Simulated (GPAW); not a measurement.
# A 7-layer slab of Au(111) in an electric field, part 2 of 2

Aim: the dipole that a field along the normal induces in a 7-layer slab of Au(111).

GPAW 26.7.0; GPAW, PAW setups; slab in vacuum, relaxation (the session's first sound run).

So far. Step 4 (In a field): The dipole is now -0.146 e Å, against -0.0050 in the run without a field. Step 5 (Field on): The dipole is now -0.0752 e Å, against -0.0050 in the run without a field.

## Step 7: Field on (continued)

The electrostatic potential energy of an electron (without an applied field's), less the Fermi level, planar mean oscillates, so the rows of the table below give means over windows of 2.46 Å about each position, cut where the curve ends. Its maxima inside the range that stand out by 2 % of the span (Å: eV): 10.2: 0.682, 12.5: 0.473, 15.0: 1.24, 17.5: 1.16, 19.9: 0.989, 22.4: 1.28. Its minima: 9.0: -23.0, 11.4: -23.4, 13.7: -23.5, 16.2: -23.4, 18.6: -23.5, 21.2: -23.5, 23.7: -23.6.

Table of electrostatic potential energy of an electron (without an applied field's), less the Fermi level, planar mean by z; means over each step:

| z (Å) | electrostatic potential energy of an electron (without an applied field's), less the Fermi level, planar mean (eV) |
| --- | --- |
| 1.23 | 5.54 |
| 3.69 | 5.57 |
| 6.15 | 5.46 |
| 8.61 | -7.96 |
| 11.07 | -9.38 |
| 13.53 | -9.42 |
| 15.99 | -9.23 |
| 18.45 | -9.37 |
| 20.91 | -9.41 |
| 23.37 | -9.16 |
| 25.83 | 4.04 |
| 28.29 | 4.80 |
| 30.75 | 4.81 |

## Step 8: In a field

Input file run.py:

```python
import json
import numpy as np
from ase import Atoms
from gpaw import GPAW, PW
from gpaw.external import ConstantElectricField

slab = Atoms(
    ['Au', 'Au', 'Au', 'Au', 'Au', 'Au', 'Au'],
    positions=[
        [0.00000, 0.00000, 9.00000],
        [1.44250, 0.83283, 11.35559],
        [2.88500, 1.66565, 13.71118],
        [-0.00000, -0.00000, 16.20266],
        [1.44250, 0.83283, 18.69028],
        [2.88500, 1.66565, 21.16055],
        [-0.00000, -0.00000, 23.69207]],
    cell=[[2.885, 0.0, 0.0], [1.4425, 2.49848, 0.0], [0.0, 0.0, 32.13353]],
    pbc=[True, True, False])

slab.calc = GPAW(mode=PW(400), xc='PBE', kpts={'size': (13, 13, 1), 'gamma': True},
                 occupations={'name': 'fermi-dirac', 'width': 0.1}, nbands='160%',
                 convergence={'density': 1e-05}, maxiter=200,
                 poissonsolver={'dipolelayer': 'xy'},
                 external=ConstantElectricField(0.1, [0, 0, 1]),
                 symmetry={'tolerance': 1e-3}, txt='slab.txt')
result = {}
energy = slab.get_potential_energy()
fermi = slab.calc.get_fermi_level()
v = slab.calc.get_electrostatic_potential().mean((0, 1)) - fermi
n = slab.calc.get_pseudo_density().mean((0, 1))
L = slab.cell[2, 2]
z = np.arange(len(v)) * L / len(v)
low, high = slab.positions[:, 2].min(), slab.positions[:, 2].max()
below, above = np.interp([low - 6.8, high + 6.8], z, v)
slopes = [np.interp(x, z, np.gradient(v, z)) for x in (low - 6.8, high + 6.8)]
eps = np.array([[slab.calc.get_eigenvalues(k, s) for k in range(len(slab.calc.get_ibz_k_points()))]
                for s in range(slab.calc.get_number_of_spins())]) - fermi
top, bottom = eps[eps < 0].max(), eps[eps > 0].min()
dipole = slab.get_dipole_moment()[2]
print(f'energy {energy:.4f} eV, Fermi level {fermi:.4f} eV, dipole {dipole:.5f} e A')
print(f'potential 6.8 A off the faces, from the Fermi level: lower {below:.4f} eV, upper {above:.4f} eV')
print(f'slope of the potential there: lower {slopes[0]:.5f}, upper {slopes[1]:.5f} eV/A')
print(f'nearest levels on the mesh: {top:.4f} and {bottom:.4f} eV')
print('magnetic moment', round(slab.get_magnetic_moment(), 3))
result.update(energy=energy, fermi=fermi, dipole=dipole, below=below, above=above, slopes=slopes, edges=[top, bottom],
              z=z.tolist(), v=v.tolist(), n=n.tolist(), positions=slab.positions.tolist(),
              forces=slab.get_forces(apply_constraint=False).tolist(), moments=slab.get_magnetic_moments().tolist())
json.dump(result, open('result.json', 'w'))
```

Launch:

```console
> OMP_NUM_THREADS=1 OPENBLAS_NUM_THREADS=1 python run.py
```

Wall time 29 min (1 thread of Arm Neoverse V2, shared host); peak memory 0.68 GiB.

The dipole is now 0.0659 e Å, against -0.0050 in the run without a field.

## Step 9: Field on

Edit run.py of step 8 so:

```diff
@@ -23,3 +23,3 @@
                  poissonsolver={'dipolelayer': 'xy'},
-                 external=ConstantElectricField(0.1, [0, 0, 1]),
+                 external=ConstantElectricField(0.2, [0, 0, 1]),
                  symmetry={'tolerance': 1e-3}, txt='slab.txt')
```

The job ended after 21 min (1 thread; peak memory 0.68 GiB).

The dipole is now 0.136 e Å, against -0.0050 in the run without a field.

## Step 10: In a field

Edit run.py of step 9 so:

```diff
@@ -23,3 +23,3 @@
                  poissonsolver={'dipolelayer': 'xy'},
-                 external=ConstantElectricField(0.2, [0, 0, 1]),
+                 external=ConstantElectricField(0.3, [0, 0, 1]),
                  symmetry={'tolerance': 1e-3}, txt='slab.txt')
```

Run time: 20 min. Hardware: 1 thread; peak memory 0.69 GiB.

The electrostatic potential energy of an electron (without an applied field's), less the Fermi level, planar mean oscillates, so the rows of the table below give means over windows of 2.46 Å about each position, cut where the curve ends. Its maxima inside the range that stand out by 2 % of the span (Å: eV): 3.5: 7.72, 10.2: 2.15, 12.5: 1.35, 15.0: 1.51, 17.5: 0.808, 19.9: 0.0260, 22.4: -0.298. Its minima: 9.0: -21.2, 11.4: -22.2, 13.7: -22.9, 16.2: -23.5, 18.7: -24.1, 21.2: -24.8, 23.7: -25.5.

The electrostatic potential energy of an electron (without an applied field's), less the Fermi level, planar mean by z; means over each step:

| z (Å) | electrostatic potential energy of an electron (without an applied field's), less the Fermi level, planar mean (eV) |
| --- | --- |
| 1.23 | 7.52 |
| 3.69 | 7.72 |
| 6.15 | 7.60 |
| 8.61 | -6.11 |
| 11.07 | -8.13 |
| 13.53 | -8.79 |
| 15.99 | -9.22 |
| 18.45 | -9.97 |
| 20.91 | -10.6 |
| 23.37 | -11.0 |
| 25.83 | 1.81 |
| 28.29 | 2.53 |
| 30.75 | 2.60 |

The dipole is now 0.207 e Å, against -0.0050 in the run without a field.

## Step 11: The series

The members are put on one axis.

This step: induced dipole against applied field (GPAW 26.7.0).

Table of dipole along the normal by field:

| field (V/Å) | dipole along the normal (e·Å) |
| --- | --- |
| -0.200 | -0.146 |
| -0.100 | -0.0752 |
| -0.050 | -0.0398 |
| 0.000 | -0.00501 |
| 0.050 | 0.0306 |
| 0.100 | 0.0659 |
| 0.200 | 0.136 |
| 0.300 | 0.207 |

## Step 12: Summary of results

- work function, upper and lower face: 5.255 and 5.137 eV
- dipole along the normal: -0.00501 e Å
- induced dipole per field: 0.705 e Å per V/Å
- out-of-plane polarisability per area, α/(ε0 A): 17.7 Å

What this shows: The field induces 0.705 e Å per V/Å, a polarisable thickness α/(ε0 A) of 17.7 Å beside 14.7 Å between the outermost nuclei. A perfect conductor would give the distance between its two image planes; a dielectric of thickness t gives t(1 - 1/ε). The two faces differ by 0.12 eV, the step that the slab's dipole makes (e p/(ε0 A) gives 0.13 eV), so the dipole layer is needed. The lowest atoms were held at bulk positions, which alone makes the faces unlike. The measured value for this face is 5.33 eV (as compiled in "Properties of real metallic surfaces: Effects of density functional semilocality and van der Waals nonlocality", 2017, arxiv:1702.08515); the relaxed upper face lies 0.075 eV under it with PBE. Measured work functions scatter by a tenth of an eV or more between methods. The clean face reconstructs (W and Mo (100) only when cold), while this slab is an unreconstructed 1×1 cell, so the two are not the same surface. The induced dipole is linear in the field over this range. The in-plane lattice was kept as typed, which isn't the functional's own and leaves some strain; spin-orbit coupling and temperature are left out.

[Logs are printed without paths, hosts, clocks, repeated set-up lines and the standing remarks that a program may print on its own settings, such as how far it seeks lower states.]

[Hosts, paths, dates, database ids (printed as entryN), source tags and the programs' standing remarks are cut or masked in the printed files.]
